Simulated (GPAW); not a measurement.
## CaMg2Bi2 (P-3m1): changed settings of a GW run in GPAW

What do changed inputs do to GW on CaMg2Bi2 (P-3m1)?

Program: GPAW 26.7.0. Level of theory: LDA and many-body steps on it, plane waves. Results are calculated unless marked as measured.

### 1. Set-up

Symmetry: P-3m1, No. 164, trigonal system. Conventional cell: a = 4.730 Å, b = 4.730 Å, c = 7.680 Å, α = 90.00°, β = 90.00°, γ = 120.00°. Ca has 6 Bi at 3.30 Å nearest. Nearest to Mg lie 4 Bi at 2.90 to 2.98 Å. Nearest to Bi lie 4 Mg at 2.90 to 2.98 Å and 3 Ca at 3.30 Å. Farther neighbours are not listed.

Coordinates:

```xyz
5
Lattice="4.7300 0.0000 0.0000 -2.3650 4.0963 0.0000 0.0000 0.0000 7.6800" Properties=species:S:1:pos:R:3 pbc="T T T"
Ca    0.0000    0.0000    0.0000
Mg    0.0000    2.7309    4.8376
Mg    2.3650    1.3654    2.8424
Bi    0.0000    2.7309    1.8601
Bi    2.3650    1.3654    5.8199
```

The cell and positions come from the Crystallography Open Database and are kept as given unless a step says otherwise. Spin-orbit coupling is left out unless a step names it.

### 2. Base

This step: GPAW 26.7.0; G0W0 on LDA, plane waves, PAW.

G0W0 replaces the xc potential by the self-energy, built once from these orbitals. Only a window of levels is corrected, while the sums run over the empty bands that the input names.

run.py reads:

```python
import json
import numpy as np
from gpaw.mpi import world
from gpaw.response.g0w0 import G0W0

gw = G0W0('full.gpw',
    filename='gw',
    kpts=[0],
    bands=(28, 32),
    ecut=24,
    nbands=39,
    integrate_gamma='WS',
    ppa=True)
gw.calculate()
res = {mode: {k: v for k, v in r.items() if k != 'sigma_eskwn'}
       for mode, r in gw.all_results.items()}

if world.rank == 0:
    with open('result.json', 'w') as f:
        json.dump(res, f, default=lambda x: x.tolist())
```

Command:

```sh
$ mpirun -n 4 gpaw python run.py
```

Numbers of over 12 decimals in the logs are rounded to 6 here.

Output:

```text
Using integrator: PointIntegrator
FrequencyGridDescriptor(from 0.000+0.000j to 0.000+27.211j eV, 2 points)
Nonperiodic BCs:  [False False False]
Using integrator: PointIntegrator
FrequencyGridDescriptor(from 0.000+0.000j to 0.000+27.211j eV, 2 points)
Nonperiodic BCs:  [False False False]
  ___  _ _ _
 |   || | | |
 | | || | | |
 |__ ||_____|
 |___|

BZ k-points: Symmetries present (total): 12

  [... matrices ...]
18 k-points: 3 x 3 x 2 Monkhorst-Pack grid + [0.000000,0.000000,1/4]
6 k-points in the irreducible part of the Brillouin zone
       k-points in crystal coordinates                weights
   0:     0.00000000    0.00000000    0.00000000          1/18
   1:     0.00000000    0.00000000    0.50000000          1/18
   2:     0.33333333    0.00000000    0.00000000          6/18
   3:     0.33333333    0.00000000    0.50000000          6/18
   4:     0.33333333    0.33333333    0.00000000          2/18
   5:     0.33333333    0.33333333    0.50000000          2/18

Distributing spins, k-points and bands (1 x 1 x 4) over 4 processes
Number of blocks: 1

Quasi particle states:
k-points (IBZ indices): [0]
Band range: (28, 32)
  [... matrices ...]
Computational parameters:
Plane wave cut-off: 24 eV
Number of bands: 39
Coulomb cutoff: None
Broadening: 0.1 eV

fxc modes: GW
Kernel: RPA
Using Godby-Needs plasmon-pole approximation:
  Fitting energy: i*E0, E0 = 1.000 Hartree
Summing all q:

Calculating screened Coulomb potential
No Coulomb truncation
FrequencyGridDescriptor(from 0.000+0.000j to 0.000+27.211j eV, 2 points)
Removing empty qpoint cache files...

Calculating chi0 body with:
    Ground state adapter containing:
    Number of spins: 1
    Number of kpoints: 18
    Number of irreducible kpoints: 6
    Number of completely occupied states: 30
    Number of partially occupied states: 30
    Occupied states memory: 10.546875 M / cpu

    Linear response parametrization:
    q_c: [0.0, 0.0, 0.0]
    Number of frequency points: 2
    Planewave cutoff: 24.0
    Number of bands: 39
    Number of planewaves: 37
    Broadening (eta): 1e-06
    comm.size: 4
    kncomm.size: 4
    blockcomm.size: 1

    Memory estimate of potentially large arrays:
        chi0_wGG: 0.041779 M / cpu
Integrating chi0 body.

Symmetries of q_c:
    Direct symmetries (Uq -> q): 12
    Indirect symmetries (TUq -> q): 0
In total 12 allowed symmetries.

  [... matrices ...]
6 groups of equivalent kpoints. 66.666667% reduction.

Integral kind: response function
Integrating chi0 head and wings.

Symmetries of q_c:
    Direct symmetries (Uq -> q): 12
    Indirect symmetries (TUq -> q): 0
In total 12 allowed symmetries.

  [... matrices ...]
6 groups of equivalent kpoints. 66.666667% reduction.

Integral kind: response function wings

Calculating chi0 body with:
    Ground state adapter containing:
    Number of spins: 1
    Number of kpoints: 18
    Number of irreducible kpoints: 6
    Number of completely occupied states: 30
    Number of partially occupied states: 30
    Occupied states memory: 10.546875 M / cpu

[... the further q-points ...]

Results:
f:      Occupation numbers
eps:     KS-eigenvalues [eV]
vxc:     KS vxc [eV]
exx:     Exact exchange [eV]
sigma:   Self-energies [eV]
dsigma:  Self-energy derivatives
Z:       Renormalization factors
qp:      QP-energies [eV]

k-point 0 (0): (0.000, 0.000, 0.000)                GW
band       f     eps     vxc     exx   sigma  dsigma       Z      qp
                                                                   GW
  28   1.000   4.512 -13.030 -14.193   2.472  -0.216   0.823   5.589
  29   1.000   4.616 -13.050 -13.881   2.241  -0.214   0.824   5.778
  30   0.000   5.148 -12.106  -8.058  -1.444  -0.207   0.829   7.305
  31   0.000   5.517 -10.918  -6.849  -1.611  -0.213   0.824   7.543
```

Wall time 7.3 s (4 MPI ranks of AMD EPYC 9R14 (Zen 4), shared host); peak memory 1.4 GiB; 28 s of CPU time.

This step gave:

```
G0W0 gap on the points computed              : 1.527 eV
least direct G0W0 gap on the computed points : 1.527 eV
Z at the valence top                         : 0.8236
Z at the conduction bottom                   : 0.8286
starting gap on the mesh                     : 0.5314 eV
k of the valence top                         : 0, 0, 0
k of the conduction bottom                   : 0, 0, 0
```

The gap on the mesh goes from 0.53 eV to 1.53 eV, a correction of +1.00 eV.

### 3. Low response cutoff

Changes to run.py since step 2:

```diff
@@ -9,4 +9,4 @@
     bands=(28, 32),
-    ecut=24,
-    nbands=39,
+    ecut=20,
+    nbands=61,
     integrate_gamma='WS',
```

Command:

```sh
$ mpirun -n 4 gpaw python run.py
```

Output:

```text
Using integrator: PointIntegrator
FrequencyGridDescriptor(from 0.000+0.000j to 0.000+27.211j eV, 2 points)
Nonperiodic BCs:  [False False False]
Using integrator: PointIntegrator
FrequencyGridDescriptor(from 0.000+0.000j to 0.000+27.211j eV, 2 points)
Nonperiodic BCs:  [False False False]
  ___  _ _ _
 |   || | | |
 | | || | | |
 |__ ||_____|
 |___|

BZ k-points: Symmetries present (total): 12

  [... matrices ...]
18 k-points: 3 x 3 x 2 Monkhorst-Pack grid + [0.000000,0.000000,1/4]
6 k-points in the irreducible part of the Brillouin zone
       k-points in crystal coordinates                weights
   0:     0.00000000    0.00000000    0.00000000          1/18
   1:     0.00000000    0.00000000    0.50000000          1/18
   2:     0.33333333    0.00000000    0.00000000          6/18
   3:     0.33333333    0.00000000    0.50000000          6/18
   4:     0.33333333    0.33333333    0.00000000          2/18
   5:     0.33333333    0.33333333    0.50000000          2/18

Distributing spins, k-points and bands (1 x 1 x 4) over 4 processes
Number of blocks: 1

Quasi particle states:
k-points (IBZ indices): [0]
Band range: (28, 32)
  [... matrices ...]
Computational parameters:
Plane wave cut-off: 20 eV
Number of bands: 61
Coulomb cutoff: None
Broadening: 0.1 eV

fxc modes: GW
Kernel: RPA
Using Godby-Needs plasmon-pole approximation:
  Fitting energy: i*E0, E0 = 1.000 Hartree
Summing all q:

Calculating screened Coulomb potential
No Coulomb truncation
FrequencyGridDescriptor(from 0.000+0.000j to 0.000+27.211j eV, 2 points)
Removing empty qpoint cache files...

Calculating chi0 body with:
    Ground state adapter containing:
    Number of spins: 1
    Number of kpoints: 18
    Number of irreducible kpoints: 6
    Number of completely occupied states: 30
    Number of partially occupied states: 30
    Occupied states memory: 10.546875 M / cpu

    Linear response parametrization:
    q_c: [0.0, 0.0, 0.0]
    Number of frequency points: 2
    Planewave cutoff: 20.0
    Number of bands: 61
    Number of planewaves: 35
    Broadening (eta): 1e-06
    comm.size: 4
    kncomm.size: 4
    blockcomm.size: 1

    Memory estimate of potentially large arrays:
        chi0_wGG: 0.037384 M / cpu
Integrating chi0 body.

Symmetries of q_c:
    Direct symmetries (Uq -> q): 12
    Indirect symmetries (TUq -> q): 0
In total 12 allowed symmetries.

  [... matrices ...]
6 groups of equivalent kpoints. 66.666667% reduction.

Integral kind: response function
Integrating chi0 head and wings.

Symmetries of q_c:
    Direct symmetries (Uq -> q): 12
    Indirect symmetries (TUq -> q): 0
In total 12 allowed symmetries.

  [... matrices ...]
6 groups of equivalent kpoints. 66.666667% reduction.

Integral kind: response function wings

Calculating chi0 body with:
    Ground state adapter containing:
    Number of spins: 1
    Number of kpoints: 18
    Number of irreducible kpoints: 6
    Number of completely occupied states: 30
    Number of partially occupied states: 30
    Occupied states memory: 10.546875 M / cpu

[... the further q-points ...]

Results:
f:      Occupation numbers
eps:     KS-eigenvalues [eV]
vxc:     KS vxc [eV]
exx:     Exact exchange [eV]
sigma:   Self-energies [eV]
dsigma:  Self-energy derivatives
Z:       Renormalization factors
qp:      QP-energies [eV]

k-point 0 (0): (0.000, 0.000, 0.000)                GW
band       f     eps     vxc     exx   sigma  dsigma       Z      qp
                                                                   GW
  28   1.000   4.512 -13.030 -14.193   1.986  -0.247   0.802   5.173
  29   1.000   4.616 -13.050 -13.881   1.771  -0.244   0.804   5.372
  30   0.000   5.148 -12.106  -8.058  -2.618  -0.247   0.802   6.294
  31   0.000   5.517 -10.918  -6.849  -2.849  -0.259   0.794   6.487
```

It took 9.3 s on 4 MPI ranks; peak memory 1.3 GiB; 36 s of CPU time.

This step gave:

```
G0W0 gap on the points computed              : 0.9220 eV
least direct G0W0 gap on the computed points : 0.9220 eV
Z at the valence top                         : 0.8041
Z at the conduction bottom                   : 0.8021
starting gap on the mesh                     : 0.5314 eV
k of the valence top                         : 0, 0, 0
k of the conduction bottom                   : 0, 0, 0
```

### 4. More bands than the file holds

Changes to run.py since step 3:

```diff
@@ -9,4 +9,4 @@
     bands=(28, 32),
-    ecut=20,
-    nbands=61,
+    ecut=32,
+    nbands=753,
     integrate_gamma='WS',
```

Command:

```sh
$ mpirun -n 4 gpaw python run.py
```

Output:

```text
Using integrator: PointIntegrator
FrequencyGridDescriptor(from 0.000+0.000j to 0.000+27.211j eV, 2 points)
Nonperiodic BCs:  [False False False]
Using integrator: PointIntegrator
FrequencyGridDescriptor(from 0.000+0.000j to 0.000+27.211j eV, 2 points)
Nonperiodic BCs:  [False False False]
  ___  _ _ _
 |   || | | |
 | | || | | |
 |__ ||_____|
 |___|

BZ k-points: Symmetries present (total): 12

  [... matrices ...]
18 k-points: 3 x 3 x 2 Monkhorst-Pack grid + [0.000000,0.000000,1/4]
6 k-points in the irreducible part of the Brillouin zone
       k-points in crystal coordinates                weights
   0:     0.00000000    0.00000000    0.00000000          1/18
   1:     0.00000000    0.00000000    0.50000000          1/18
   2:     0.33333333    0.00000000    0.00000000          6/18
   3:     0.33333333    0.00000000    0.50000000          6/18
   4:     0.33333333    0.33333333    0.00000000          2/18
   5:     0.33333333    0.33333333    0.50000000          2/18

Distributing spins, k-points and bands (1 x 1 x 4) over 4 processes
Number of blocks: 1

Quasi particle states:
k-points (IBZ indices): [0]
Band range: (28, 32)
  [... matrices ...]
Computational parameters:
Plane wave cut-off: 32 eV
Number of bands: 753
Coulomb cutoff: None
Broadening: 0.1 eV

fxc modes: GW
Kernel: RPA
Using Godby-Needs plasmon-pole approximation:
  Fitting energy: i*E0, E0 = 1.000 Hartree
Summing all q:

Calculating screened Coulomb potential
No Coulomb truncation
FrequencyGridDescriptor(from 0.000+0.000j to 0.000+27.211j eV, 2 points)
Removing empty qpoint cache files...

Calculating chi0 body with:
    Ground state adapter containing:
    Number of spins: 1
    Number of kpoints: 18
    Number of irreducible kpoints: 6
    Number of completely occupied states: 30
    Number of partially occupied states: 30
    Occupied states memory: 10.546875 M / cpu

    Linear response parametrization:
    q_c: [0.0, 0.0, 0.0]
    Number of frequency points: 2
    Planewave cutoff: 32.0
    Number of bands: 753
    Number of planewaves: 67
    Broadening (eta): 1e-06
    comm.size: 4
    kncomm.size: 4
    blockcomm.size: 1

    Memory estimate of potentially large arrays:
        chi0_wGG: 0.136993 M / cpu
Integrating chi0 body.

Symmetries of q_c:
    Direct symmetries (Uq -> q): 12
    Indirect symmetries (TUq -> q): 0
In total 12 allowed symmetries.

  [... matrices ...]
6 groups of equivalent kpoints. 66.666667% reduction.

Integral kind: response function

--- the script ended with ---
AssertionError: Increase GS-nbands or decrease chi0-nbands!
```

The job ended after 14 s (4 MPI ranks; peak memory 1.2 GiB).

The run stopped with an error after 14 s.

The program's words: AssertionError: Increase GS-nbands or decrease chi0-nbands!

The fault put into this input: more bands than the file holds.

### 5. The runs together

Times are wall times on 4 MPI ranks of AMD EPYC 9R14 (Zen 4), shared host, good to a factor of about two.

```csv
run,mesh,bands,screening cutoff (eV),DFT gap (eV),gap on the mesh (eV),direct (eV),time
base,3×3×2,39,24,0.531,1.527,1.527,7.3 s
low response cutoff,3×3×2,61,20,0.531,0.922,0.922,9.3 s
```

### 6. Summary of results

| Quantity | Value |
| --- | --- |
| base | 1.527 eV |
| low response cutoff | 0.922 eV |
| known limits | not at the basis limit; model gap, bands may invert with spin-orbit coupling; no spin-orbit coupling; coarse k mesh |

In words: Low response cutoff: −0.605 eV against base (keys changed: ecut_chi and nbands; the shift is their joint effect). Bands and cutoff are finite, so the gap is not at the basis limit. The miss can reach some tenths of an eV and take either sign; the mesh is an error of its own. These stock PAW sets were not made for GW. In the G0W0 runs levels were corrected at 1 k point alone, so a gap called «on the mesh» is the least over those, and an edge elsewhere would be missed. The 3×3×2 mesh is coarse for this cell, which bears on the long-range parts of exchange and screening. Where an edge is built on 6p states of lead, bismuth or thallium, scalar-relativistic gaps usually stand too wide, by a few tenths to over one eV. With atoms this heavy and so narrow a gap, spin-orbit coupling can invert the bands. These scalar-relativistic gaps are then model values, not to be set against experiment, and a spin-orbit change taken from DFT can't simply be added.

[Paths, hosts, dates, memory and timing lines, banners, echoed tables and standing remarks are left out of the program output.]

[Logs are printed without paths, hosts, clocks, repeated set-up lines and the standing remarks that a program may print on its own settings, such as how far it seeks lower states.]

[Runs of the session that timed out or met a known fault of the program may be left out.]

[Hosts, paths, dates, database ids (printed as entryN), source tags and the programs' standing remarks are cut or masked in the printed files.]
